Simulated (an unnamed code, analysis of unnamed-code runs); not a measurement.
**W_Na in Na2WO4 (Fd-3m), charge +3**

Wanted: the geometry of W_Na at charge +3 in Na2WO4 (Fd-3m), and the states that it brings. We take a cell of 56 host atoms with 1 Na taken out and 1 W put in.

Main program and level: unnamed code; plane-wave PAW DFT, PBEsol; relaxation and single points of a defect supercell at fixed charge in a uniform background.

### Step 1. The structure

The cell holds 56 atoms: 15 Na, 9 W and 32 O. Cell: a = 9.109 Å, b = 9.109 Å, c = 9.109 Å, α = 90.0°, β = 90.0°, γ = 90.0°. It derives from Na2WO4 (space group Fd-3m). Nearest the centre at fractional (0.875, 0.375, 0.625): W11 at 0.00 Å, O55 at 2.39 Å, O28 at 2.39 Å, O29 at 2.39 Å, O47 at 2.39 Å, O43 at 2.39 Å, O39 at 2.39 Å, Na3 at 3.22 Å. The cell carries charge +3.

Screening for the image-charge correction: ε∞ = 2.86, ε0 = 6.10, from a response run on this crystal (DFPT, PBEsol) at that run's own cell.

The cell's shortest repeat is 9.1 Å.

### Step 2. Relaxation, PBEsol

Random displacements of about 0.05 Å break the site symmetry at the start, so that the relaxation can reach a distorted minimum if there is one. Forces are taken at the zone centre alone. The cell holds 3 electrons fewer than the neutral one, with a uniform background that keeps it neutral on the whole.

qp3.relax_smeared/input.yaml

```yaml
crystal:
  lattice:
    - [9.10882359, 0.0, 0.0]
    - [0.0, 9.10882359, 0.0]
    - [0.0, 0.0, 9.10882359]
  atoms:
    - { symbol: Na, position: [0.125, 0.375, 0.375] }
    - { symbol: Na, position: [0.125, 0.875, 0.875] }
    - { symbol: Na, position: [0.625, 0.375, 0.875] }
    - { symbol: Na, position: [0.625, 0.875, 0.375] }
    - { symbol: Na, position: [0.375, 0.125, 0.375] }
    - { symbol: Na, position: [0.375, 0.625, 0.875] }
    - { symbol: Na, position: [0.875, 0.125, 0.875] }
    - { symbol: Na, position: [0.875, 0.625, 0.375] }
    - { symbol: Na, position: [0.375, 0.375, 0.125] }
    - { symbol: Na, position: [0.375, 0.875, 0.625] }
    - { symbol: W, position: [0.875, 0.375, 0.625] }
    - { symbol: Na, position: [0.875, 0.875, 0.125] }
    - { symbol: Na, position: [0.125, 0.125, 0.125] }
    - { symbol: Na, position: [0.125, 0.625, 0.625] }
    - { symbol: Na, position: [0.625, 0.125, 0.625] }
    - { symbol: Na, position: [0.625, 0.625, 0.125] }
    - { symbol: W, position: [0.25, 0.25, 0.75] }
    - { symbol: W, position: [0.25, 0.75, 0.25] }
    - { symbol: W, position: [0.75, 0.25, 0.25] }
    - { symbol: W, position: [0.75, 0.75, 0.75] }
    - { symbol: W, position: [0.0, 0.0, 0.5] }
    - { symbol: W, position: [0.0, 0.5, 0.0] }
    - { symbol: W, position: [0.5, 0.0, 0.0] }
    - { symbol: W, position: [0.5, 0.5, 0.5] }
    - { symbol: O, position: [0.36327612, 0.13672388, 0.63672388] }
    - { symbol: O, position: [0.36327612, 0.63672388, 0.13672388] }
    - { symbol: O, position: [0.86327612, 0.13672388, 0.13672388] }
    - { symbol: O, position: [0.86327612, 0.63672388, 0.63672388] }
    - { symbol: O, position: [0.13672388, 0.36327612, 0.63672388] }
    - { symbol: O, position: [0.13672388, 0.86327612, 0.13672388] }
    - { symbol: O, position: [0.63672388, 0.36327612, 0.13672388] }
    - { symbol: O, position: [0.63672388, 0.86327612, 0.63672388] }
    - { symbol: O, position: [0.13672388, 0.13672388, 0.86327612] }
    - { symbol: O, position: [0.13672388, 0.63672388, 0.36327612] }
    - { symbol: O, position: [0.63672388, 0.13672388, 0.36327612] }
    - { symbol: O, position: [0.63672388, 0.63672388, 0.86327612] }
    - { symbol: O, position: [0.36327612, 0.36327612, 0.86327612] }
    - { symbol: O, position: [0.36327612, 0.86327612, 0.36327612] }
    - { symbol: O, position: [0.86327612, 0.36327612, 0.36327612] }
    - { symbol: O, position: [0.86327612, 0.86327612, 0.86327612] }
    - { symbol: O, position: [0.38672388, 0.11327612, 0.11327612] }
    - { symbol: O, position: [0.38672388, 0.61327612, 0.61327612] }
    - { symbol: O, position: [0.88672388, 0.11327612, 0.61327612] }
    - { symbol: O, position: [0.88672388, 0.61327612, 0.11327612] }
    - { symbol: O, position: [0.11327612, 0.38672388, 0.11327612] }
    - { symbol: O, position: [0.11327612, 0.88672388, 0.61327612] }
    - { symbol: O, position: [0.61327612, 0.38672388, 0.61327612] }
    - { symbol: O, position: [0.61327612, 0.88672388, 0.11327612] }
    - { symbol: O, position: [0.11327612, 0.11327612, 0.38672388] }
    - { symbol: O, position: [0.11327612, 0.61327612, 0.88672388] }
    - { symbol: O, position: [0.61327612, 0.11327612, 0.88672388] }
    - { symbol: O, position: [0.61327612, 0.61327612, 0.38672388] }
    - { symbol: O, position: [0.38672388, 0.38672388, 0.38672388] }
    - { symbol: O, position: [0.38672388, 0.88672388, 0.88672388] }
    - { symbol: O, position: [0.88672388, 0.38672388, 0.88672388] }
    - { symbol: O, position: [0.88672388, 0.88672388, 0.38672388] }
  host:
    repeats: [1, 1, 1]
    atoms:
      - { symbol: Na, position: [0.125, 0.375, 0.375] }
      - { symbol: Na, position: [0.125, 0.875, 0.875] }
      # ... 54 more atoms of the perfect host
total_charge: 3
basis:
  ecutwfc: 420
  xc_grid: 2
hamiltonian:
  xc: pbesol
  pseudopotentials: { kind: paw, paw: { folder: soft_1 }, xc_functional: pbe }
kpoints:
  mp_grid: { grid: [1, 1, 1] }
scf:
  occupations: { method: fermi_dirac, width: 0.01 }
  max_iter: 60
output:
  forces: true
  charged_corrections:
    epsilon: 2.86
    static_epsilon: 6.1
    defect_position: [0.875, 0.375, 0.625]
relax:
  f_tol: 0.01
  max_steps: 80
  random_displacement: { amplitude: 0.05, seed: 37 }
checkpoint:
  write: "../qp3.relax_smeared.run"
  compress: false
  write_wavefunctions: true
  write_every: 100000
```

Started as:

```
> dft run input.yaml --threads 4 --pin off --max-ram 11304MiB --backend cpu --events-out ev --progress --plain --runs-dir out
```

Numbers of over 12 decimals in the logs are rounded to 6 here.

The log of the run:

```text
[... repeated set-up lines and file paths are left out, and long positions are rounded to six places ...]
Engine: dft, aarch64-unknown-linux-gnu
Pseudopotentials: kind: paw
Pseudopotential: Na, paw, valence charge 9, recommended cutoff 420 eV (normal), soft_1/Na.paw
Pseudopotential: W, paw, valence charge 14, recommended cutoff 420 eV (normal), soft_1/W.paw
Pseudopotential: O, paw, valence charge 6, recommended cutoff 420 eV (normal), soft_1/O.paw
Functional definition: PBEsol
  exchange = pbesol_x
  correlation = pbesol_c
Crystal: 56 atoms, lattice volume = 755.765 Å³
Basis set: ecut = 420 eV, 14771 PW (Γ), exchange–correlation on 128×128×128 points (8 copies of the dense FFT grid, shifted against one another)
Bands: 281, of which v1, the nominal top of the filled ones, is band 225 counted from 1 (224 counted from 0)
Symmetry: 1 space group operations
k-points: 1
Non-local potential: Na, projectors of the file, l = 0: 3, l = 1: 2, l = 2: 1
Non-local potential: W, projectors of the file, l = 0: 3, l = 1: 2, l = 2: 2, l = 3: 1
Non-local potential: O, projectors of the file, l = 0: 2, l = 1: 2, l = 2: 1
PAW form: soft (Blöchl's): semilocal exchange-correlation on the pseudo side does not see the compensation charge
PAW frozen core: Na, regenerated for the run's functional, and the local potential with it (the file was generated under x = pbe(κ = 0.804, μ = 0.219515), c = pbe(β = 0.066725))
PAW frozen core: W, regenerated for the run's functional, and the local potential with it (the file was generated under x = pbe(κ = 0.804, μ = 0.219515), c = pbe(β = 0.066725))
PAW frozen core: O, regenerated for the run's functional, and the local potential with it (the file was generated under x = pbe(κ = 0.804, μ = 0.219515), c = pbe(β = 0.066725))
PAW one-centre angular grid: Na, 110 points (default); XC on 64 Gauss nodes
PAW one-centre angular grid: W, 590 points (default); XC on 64 Gauss nodes
PAW one-centre angular grid: O, 110 points (default); XC on 64 Gauss nodes
Initial density: superposition of atomic densities (chi_scale 0.1, normalization cell, long waves kept (reshape's long-wave potential 0.26 eV rms))
Initial wavefunctions: pseudopotential atomic-orbital guess
Functional: x = pbesol(κ = 0.804, μ = 0.123457), c = pbesol(β = 0.046)
SCF iter   1: F=—  HF=-132503.085869 eV  |F-HF|=—  |Δ(HF+E_count)|=         —  Δρ=1.17e-1  dr2=1.63e2  ethr=3.10e-3  ⟨swp⟩=6.0  Hψ=950  notcnv=0
preconditioner: auto → Resta (q_TF=auto, 2.502 Å⁻¹)  ε∞=4.0  [insulator: Δε(μ)=0.642 eV  Ē_g=12.587 eV  σ=0.010 eV  W_gap=1.00  n_scr=202 (ndim 8)  ℏωp=21.7 eV  f_vac=0.000  D(μ)=0.00/eV (n_scr^D=0)  ε∞_Penn≈4.0]
SCF iter   2: F=—  HF=-132466.341331 eV  |F-HF|=—  |Δ(HF+E_count)|=    3.67e1  Δρ=5.06e-2  dr2=4.27e1  ethr=3.10e-3  ⟨swp⟩=3.0  Hψ=546  notcnv=0  defer=51
SCF iter   3: F=—  HF=-132455.463496 eV  |F-HF|=—  |Δ(HF+E_count)|=    1.09e1  Δρ=2.89e-2  dr2=4.32e0  ethr=3.10e-3  ⟨swp⟩=3.0  Hψ=510  notcnv=0  defer=48
SCF iter   4: F=—  HF=-132454.914217 eV  |F-HF|=—  |Δ(HF+E_count)|=   5.49e-1  Δρ=1.99e-2  dr2=1.87e0  ethr=9.61e-4  ⟨swp⟩=2.0  Hψ=554  notcnv=0  defer=51
SCF iter   5: F=—  HF=-132454.461897 eV  |F-HF|=—  |Δ(HF+E_count)|=   4.52e-1  Δρ=1.41e-2  dr2=2.15e0  ethr=4.16e-4  ⟨swp⟩=2.0  Hψ=460  notcnv=0  defer=51
SCF iter   6: F=—  HF=-132454.364530 eV  |F-HF|=—  |Δ(HF+E_count)|=   9.74e-2  Δρ=6.99e-3  dr2=2.62e-1  ethr=4.16e-4  ⟨swp⟩=2.0  Hψ=330  notcnv=0  defer=48
SCF iter   7: F=—  HF=-132454.586386 eV  |F-HF|=—  |Δ(HF+E_count)|=   2.22e-1  Δρ=2.60e-2  dr2=3.29e0  ethr=5.81e-5  ⟨swp⟩=3.0  Hψ=467  notcnv=0  defer=48  recentre
SCF iter   8: F=—  HF=-132454.359744 eV  |F-HF|=—  |Δ(HF+E_count)|=   2.27e-1  Δρ=9.47e-3  dr2=4.36e-1  ethr=5.81e-5  ⟨swp⟩=2.0  Hψ=463  notcnv=0  defer=48
SCF iter   9: F=—  HF=-132454.376419 eV  |F-HF|=—  |Δ(HF+E_count)|=   1.67e-2  Δρ=9.73e-3  dr2=5.34e-1  ethr=5.81e-5  ⟨swp⟩=2.0  Hψ=437  notcnv=0  defer=48
SCF iter  10: F=—  HF=-132454.366060 eV  |F-HF|=—  |Δ(HF+E_count)|=   1.04e-2  Δρ=8.30e-3  dr2=3.57e-1  ethr=5.81e-5  ⟨swp⟩=1.0  Hψ=233  notcnv=0  defer=48
SCF iter  11: F=—  HF=-132454.357099 eV  |F-HF|=—  |Δ(HF+E_count)|=   8.96e-3  Δρ=8.32e-3  dr2=2.74e-1  ethr=5.81e-5  ⟨swp⟩=2.0  Hψ=239  notcnv=0  defer=48
SCF iter  12: F=—  HF=-132454.350756 eV  |F-HF|=—  |Δ(HF+E_count)|=   6.34e-3  Δρ=1.09e-3  dr2=1.12e-2  ethr=5.81e-5  ⟨swp⟩=1.0  Hψ=324  notcnv=0  defer=48
SCF iter  13: F=—  HF=-132454.350663 eV  |F-HF|=—  |Δ(HF+E_count)|=   9.29e-5  Δρ=9.79e-4  dr2=8.09e-3  ethr=2.49e-6  ⟨swp⟩=1.0  Hψ=233  notcnv=0  defer=48
SCF iter  14: F=—  HF=-132454.350746 eV  |F-HF|=—  |Δ(HF+E_count)|=   8.33e-5  Δρ=1.68e-3  dr2=1.24e-2  ethr=1.80e-6  ⟨swp⟩=1.0  Hψ=233  notcnv=0  defer=48
SCF iter  15: F=—  HF=-132454.350485 eV  |F-HF|=—  |Δ(HF+E_count)|=   2.61e-4  Δρ=7.83e-4  dr2=2.96e-3  ethr=1.80e-6  ⟨swp⟩=1.0  Hψ=233  notcnv=0  defer=48
SCF iter  16: F=—  HF=-132454.350520 eV  |F-HF|=—  |Δ(HF+E_count)|=   3.53e-5  Δρ=1.22e-3  dr2=5.79e-3  ethr=6.57e-7  ⟨swp⟩=1.0  Hψ=233  notcnv=0  defer=48
SCF iter  17: F=—  HF=-132454.350415 eV  |F-HF|=—  |Δ(HF+E_count)|=   1.05e-4  Δρ=8.27e-4  dr2=2.66e-3  ethr=6.57e-7  ⟨swp⟩=1.0  Hψ=233  notcnv=0  defer=48
SCF iter  18: F=—  HF=-132454.350332 eV  |F-HF|=—  |Δ(HF+E_count)|=   8.31e-5  Δρ=2.66e-4  dr2=2.92e-4  ethr=5.92e-7  ⟨swp⟩=1.0  Hψ=233  notcnv=0  defer=48
SCF iter  19: F=—  HF=-132454.359047 eV  |F-HF|=—  |Δ(HF+E_count)|=   8.71e-3  Δρ=6.51e-5  dr2=1.81e-5  ethr=6.49e-8  ⟨swp⟩=2.0  Hψ=448  notcnv=0  defer=48
SCF iter  20: F=—  HF=-132454.359047 eV  |F-HF|=—  |Δ(HF+E_count)|=   4.61e-7  Δρ=5.78e-5  dr2=1.32e-5  ethr=4.03e-9  ⟨swp⟩=1.0  Hψ=233  notcnv=0  defer=48
SCF iter  21: F=—  HF=-132454.359048 eV  |F-HF|=—  |Δ(HF+E_count)|=   1.23e-6  Δρ=9.57e-5  dr2=3.35e-5  ethr=2.94e-9  ⟨swp⟩=1.0  Hψ=233  notcnv=0  defer=48  recentre
SCF iter  22: F=—  HF=-132454.359047 eV  |F-HF|=—  |Δ(HF+E_count)|=   1.08e-6  Δρ=2.63e-5  dr2=3.19e-6  ethr=2.94e-9  ⟨swp⟩=1.0  Hψ=233  notcnv=0  defer=48
SCF iter  23: F=-132454.359047 eV  HF=-132454.359048 eV  |F-HF|=4.27e-7  |Δ(HF+E_count)|=   1.26e-7  Δρ=1.60e-5  dr2=1.23e-6  ethr=5.56e-10  ⟨swp⟩=3.0  Hψ=710  notcnv=0
SCF 1 converged in 23 iterations: F = -132454.359047 eV  dr2 = 1.23e-6
  greatest PAW one-centre occupation: 1.000 electrons in one spin orbital (limit 2), on the W atom at site 22 (counted from 0), in its partial waves of l = 0
relax step   1: F+E_penalty+E_count = -132454.35904712 eV  Δ(F+E_penalty+E_count) = +0.000e0 eV  max|allowed force component| = 5.290e0 eV/Å  Δτ_max = 0.0000 Å  (23 SCF iters, dr2 threshold 2.50e-6 eV, accepted)
[...]
SCF iter  17: F=—  HF=-132461.309545 eV  |F-HF|=—  |Δ(HF+E_count)|=   6.37e-8  Δρ=1.19e-5  dr2=1.56e-6  ethr=4.68e-10  ⟨swp⟩=1.0  Hψ=233  notcnv=0  defer=48
SCF iter  18: F=—  HF=-132461.309545 eV  |F-HF|=—  |Δ(HF+E_count)|=   1.80e-8  Δρ=1.53e-5  dr2=1.93e-6  ethr=3.46e-10  ⟨swp⟩=1.0  Hψ=233  notcnv=0  defer=48
SCF iter  19: F=—  HF=-132461.309545 eV  |F-HF|=—  |Δ(HF+E_count)|=   8.52e-8  Δρ=1.22e-5  dr2=1.19e-6  ethr=3.46e-10  ⟨swp⟩=2.0  Hψ=234  notcnv=0  defer=48
SCF iter  20: F=—  HF=-132461.309545 eV  |F-HF|=—  |Δ(HF+E_count)|=   7.27e-8  Δρ=1.01e-5  dr2=7.50e-7  ethr=2.64e-10  ⟨swp⟩=2.0  Hψ=234  notcnv=0  defer=48
SCF iter  21: F=—  HF=-132461.309545 eV  |F-HF|=—  |Δ(HF+E_count)|=   3.13e-8  Δρ=7.89e-6  dr2=5.64e-7  ethr=1.67e-10  ⟨swp⟩=1.0  Hψ=233  notcnv=0  defer=48
SCF iter  22: F=—  HF=-132461.309545 eV  |F-HF|=—  |Δ(HF+E_count)|=   6.61e-9  Δρ=7.12e-6  dr2=4.87e-7  ethr=1.25e-10  ⟨swp⟩=2.0  Hψ=234  notcnv=0  defer=48
SCF iter  23: F=—  HF=-132461.309545 eV  |F-HF|=—  |Δ(HF+E_count)|=   5.97e-9  Δρ=5.47e-6  dr2=3.52e-7  ethr=1.08e-10  ⟨swp⟩=1.0  Hψ=233  notcnv=0  defer=48
SCF iter  24: F=—  HF=-132461.309545 eV  |F-HF|=—  |Δ(HF+E_count)|=   5.03e-9  Δρ=4.71e-6  dr2=2.98e-7  ethr=7.83e-11  ⟨swp⟩=1.0  Hψ=233  notcnv=0  defer=48
SCF iter  25: F=—  HF=-132461.309545 eV  |F-HF|=—  |Δ(HF+E_count)|=   5.65e-9  Δρ=4.90e-6  dr2=2.93e-7  ethr=6.62e-11  ⟨swp⟩=1.0  Hψ=233  notcnv=0  defer=48
SCF iter  26: F=—  HF=-132461.309545 eV  |F-HF|=—  |Δ(HF+E_count)|=   9.02e-9  Δρ=4.18e-6  dr2=2.44e-7  ethr=6.51e-11  ⟨swp⟩=1.0  Hψ=233  notcnv=0  defer=48
SCF iter  27: F=—  HF=-132461.309545 eV  |F-HF|=—  |Δ(HF+E_count)|=   2.33e-9  Δρ=4.03e-6  dr2=2.29e-7  ethr=5.43e-11  ⟨swp⟩=1.0  Hψ=233  notcnv=0  defer=48
SCF iter  28: F=—  HF=-132461.309545 eV  |F-HF|=—  |Δ(HF+E_count)|=   1.14e-9  Δρ=4.22e-6  dr2=2.29e-7  ethr=5.08e-11  ⟨swp⟩=1.0  Hψ=233  notcnv=0  defer=48
SCF iter  29: F=—  HF=-132461.309545 eV  |F-HF|=—  |Δ(HF+E_count)|=   1.31e-9  Δρ=3.53e-6  dr2=1.88e-7  ethr=5.08e-11  ⟨swp⟩=1.0  Hψ=233  notcnv=0  defer=48
SCF iter  30: F=—  HF=-132461.309545 eV  |F-HF|=—  |Δ(HF+E_count)|=   2.68e-9  Δρ=4.57e-6  dr2=2.18e-7  ethr=4.18e-11  ⟨swp⟩=1.0  Hψ=233  notcnv=0  defer=48
SCF iter  31: F=—  HF=-132461.309545 eV  |F-HF|=—  |Δ(HF+E_count)|=   4.48e-9  Δρ=3.34e-6  dr2=1.62e-7  ethr=4.18e-11  ⟨swp⟩=1.0  Hψ=233  notcnv=0  defer=48
SCF iter  32: F=—  HF=-132461.309545 eV  |F-HF|=—  |Δ(HF+E_count)|=   3.35e-9  Δρ=2.81e-6  dr2=1.37e-7  ethr=3.60e-11  ⟨swp⟩=1.0  Hψ=233  notcnv=0  defer=48
SCF iter  33: F=—  HF=-132461.309545 eV  |F-HF|=—  |Δ(HF+E_count)|=   1.83e-9  Δρ=2.63e-6  dr2=1.28e-7  ethr=3.04e-11  ⟨swp⟩=1.0  Hψ=233  notcnv=0  defer=48
SCF iter  34: F=—  HF=-132461.309545 eV  |F-HF|=—  |Δ(HF+E_count)|=   1.60e-9  Δρ=3.00e-6  dr2=1.33e-7  ethr=2.83e-11  ⟨swp⟩=1.0  Hψ=233  notcnv=0  defer=48
SCF iter  35: F=—  HF=-132461.309545 eV  |F-HF|=—  |Δ(HF+E_count)|=   1.89e-9  Δρ=2.41e-6  dr2=1.11e-7  ethr=2.83e-11  ⟨swp⟩=1.0  Hψ=233  notcnv=0  defer=48
SCF iter  36: F=—  HF=-132461.309545 eV  |F-HF|=—  |Δ(HF+E_count)|=  5.53e-10  Δρ=2.37e-6  dr2=1.05e-7  ethr=2.22e-11  ⟨swp⟩=2.0  Hψ=504  notcnv=0
SCF iter  37: F=—  HF=-132461.309545 eV  |F-HF|=—  |Δ(HF+E_count)|=  6.11e-10  Δρ=2.57e-6  dr2=1.03e-7  ethr=2.22e-11  ⟨swp⟩=2.0  Hψ=512  notcnv=0
SCF iter  38: F=-132461.309545 eV  HF=-132461.309545 eV  |F-HF|=7.65e-8  |Δ(HF+E_count)|=  8.73e-11  Δρ=1.92e-6  dr2=8.30e-8  ethr=2.22e-11  ⟨swp⟩=1.0  Hψ=518  notcnv=0
SCF 7 converged in 38 iterations: F = -132461.309545 eV  dr2 = 8.30e-8
relax step   7: F+E_penalty+E_count = -132461.30954476 eV  Δ(F+E_penalty+E_count) = -1.299e-4 eV  max|allowed force component| = 1.305e-3 eV/Å  Δτ_max = 0.0025 Å  (38 SCF iters, accepted)
NSCF: frozen V_eff on 1 k-points
the band table was solved once a step of the walk had ended and its energy, with any forces and stress, was formed, with the checks that follow a solve (1025 applications of the Hamiltonian). They found nothing against the state; [...]
SCF converged after 38 iterations
Free energy (F): -132461.309545 eV
Harris-Foulkes:  -132461.309545 eV  (|F-HF|=7.65e-8)
Internal energy: -132461.280448 eV  (E = F + TS)
E sigma→0 (E₀):  -132461.294996 eV
Entropy (-TS):   -0.029097 eV (-0.520 meV/atom)
Fermi energy:    7.768778 eV
--- Per-component energies (eV) ---
  E_band       = -5855.734642
  E_kinetic    = 10784.075035
  E_local      = -42071.568901  (includes V_loc(G=0)·N_el)
  E_nonlocal   = 5664.606744
  E_hartree    = 14851.245020
  E_xc         = -5152.478368
  E_vxc        = -5621.956280  (∫ρ·V_xc dr)
  E_paw        = -85323.936847  (= ΣΔE_a)
  E_vpaw       = -4313.400797  (= ΣTr[D̂ρ^β])
  E_aug_tail   = 0.026408  (compensation charges beyond the density's cutoff)
  E_ewald      = -31217.195880
  E_core_change = 3.946340  (= ΣΔE_core)
  E_smearing   = -0.029097  (= −TS)
  E_closure    = 0.000000  (closes the sum)
  E_deformation_potential = 43.408714  (in the stress; not in F)
  Σ components = -132461.309545   (vs F -132461.309545, Δ=0.00e0)
--- Forces (eV/Å), atoms counted from 1 ---
  atom   1  Na     0.00024999     0.00024315     0.00020673
  atom   2  Na     0.00050228    -0.00015700     0.00016789
  atom   3  Na     0.00012205    -0.00012960    -0.00050429
  [... 3 atoms left out ...]
  atom   7  Na    -0.00040343    -0.00005226    -0.00029350
  [... 3 atoms left out ...]
  atom  11  W     -0.00061447    -0.00008180     0.00040448
  [... 2 atoms left out ...]
  atom  14  Na    -0.00026951    -0.00018310    -0.00025490
  [... 13 atoms left out ...]
  atom  28  O     -0.00048384     0.00058803     0.00028652
  atom  29  O      0.00017266    -0.00032376     0.00037945
  [... 9 atoms left out ...]
  atom  39  O     -0.00023194     0.00007801    -0.00057227
  [... 3 atoms left out ...]
  atom  43  O      0.00030953    -0.00030192     0.00004194
  [... 3 atoms left out ...]
  atom  47  O     -0.00010214     0.00056360    -0.00073144
  [... 7 atoms left out ...]
  atom  55  O      0.00017333     0.00013697    -0.00002599
  [... 1 atom left out ...]
  max |Σ_I F_I| component: 4.95e-5 eV/Å
--- Charged-cell corrections in eV (Makov–Payne, q = +3.000 e, ε = 6.100) ---
  F (periodic)     = -132461.309545  (uncorrected; the corrections below are reported, never added to it)
  E_corr1          = +3.308850  (monopole, q²α_M/2εL)
  F Makov-Payne    = -132458.000695  (F + E_corr1; no measured alignment; for a localised charge, not one spread in a band: unchecked)
  no potential alignment in this run, which stands beside a crystal: run the host's input off dft write-host-input, and read the two finished runs by dft place-levels (neither reads a slab, a wire or a sheet, whose cell leaves a vacuum)
--- Band table (eV) ---
  k-point 0: bands = ["-68.4604", "-68.4602", "-68.4600", "-68.4600", [... 273 left out ...] "14.3787", "14.3789", "14.4766", "14.4863"]
--- Relaxed structure (7 steps of the walk, 7 accepted, 0 SCFs on fresh bases) ---
  F+E_penalty+E_count = -132461.30954476 eV   max|allowed force component| = 1.305e-3 eV/Å
  atoms:
    - { symbol: Na, position: [0.133653, 0.382600, 0.366181] }
    - { symbol: Na, position: [0.130698, 0.875488, 0.881178] }
    - { symbol: Na, position: [0.615734, 0.368360, 0.884172] }
    [... 3 atoms left out ...]
    - { symbol: Na, position: [0.867586, 0.116516, 0.884155] }
    [... 3 atoms left out ...]
    - { symbol: W, position: [0.874695, 0.375473, 0.625174] }
    [... 2 atoms left out ...]
    - { symbol: Na, position: [0.133690, 0.634460, 0.618054] }
    [... 13 atoms left out ...]
    - { symbol: O, position: [0.863469, 0.597074, 0.636421] }
    - { symbol: O, position: [0.096297, 0.364252, 0.636405] }
    [... 9 atoms left out ...]
    - { symbol: O, position: [0.863444, 0.364224, 0.403562] }
    [... 3 atoms left out ...]
    - { symbol: O, position: [0.885925, 0.153870, 0.613920] }
    [... 3 atoms left out ...]
    - { symbol: O, position: [0.653088, 0.386702, 0.613945] }
    [... 7 atoms left out ...]
    - { symbol: O, position: [0.885952, 0.386724, 0.846794] }
    [... 1 atom left out ...]
```

The job ended after 76 s (4 threads of Arm Neoverse V1, shared host; peak memory 0.97 GiB; 4.7 min of CPU time).

Relaxation path:

| step | energy less that of the first step (eV) | largest force component (eV/Å) |
| --- | --- | --- |
| 1 | 0.0000 | 5.2896 |
| 2 | -5.1423 | 2.6156 |
| 3 | -6.7570 | 0.3723 |
| 4 | -6.9304 | 0.1096 |
| 5 | -6.9480 | 0.0597 |
| 6 | -6.9504 | 0.0167 |
| 7 | -6.9505 | 0.0013 |

The atoms that moved most (Å, from the sites as typed, ahead of the random displacement, the mean shift of all atoms taken out):

| atom | dx | dy | dz | length |
| --- | --- | --- | --- | --- |
| O28 | 0.005 | -0.366 | -0.004 | 0.366 |
| O29 | -0.365 | 0.005 | -0.004 | 0.366 |
| O39 | 0.004 | 0.004 | 0.365 | 0.365 |
| O47 | 0.365 | -0.005 | 0.005 | 0.365 |
| O43 | -0.005 | 0.365 | 0.004 | 0.365 |
| O55 | -0.004 | -0.004 | -0.365 | 0.365 |
| O32 | 0.091 | -0.116 | -0.046 | 0.154 |
| O25 | -0.116 | 0.090 | -0.046 | 0.154 |

The largest force component ends at 0.0013 eV/Å, within the tolerance of 0.01 eV/Å. The energy fell by 6.95 eV, counted from the randomly displaced start.

Neighbours of W11 at the end:

| atom | distance (Å) |
| --- | --- |
| O29 | 2.024 |
| O28 | 2.024 |
| O43 | 2.024 |
| O47 | 2.024 |
| O39 | 2.024 |
| O55 | 2.024 |
| Na7 | 3.337 |
| Na1 | 3.337 |
| Na8 | 3.337 |
| Na3 | 3.337 |
| Na14 | 3.337 |
| Na15 | 3.337 |

(Continued in part 2 of 2.)

[Logs are printed without paths, hosts, clocks, repeated set-up lines and the standing remarks that a program may print on its own settings, such as how far it seeks lower states.]

[Hosts, paths, dates, database ids (printed as entryN), source tags and the programs' standing remarks are cut or masked in the printed files.]

[A defect's name tells the site on which it was built; relaxed atoms can leave that site.]

[For some hosts the program warned that the k-mesh of the response run may be too coarse for force constants and the static dielectric constant; such warnings are not shown here.]
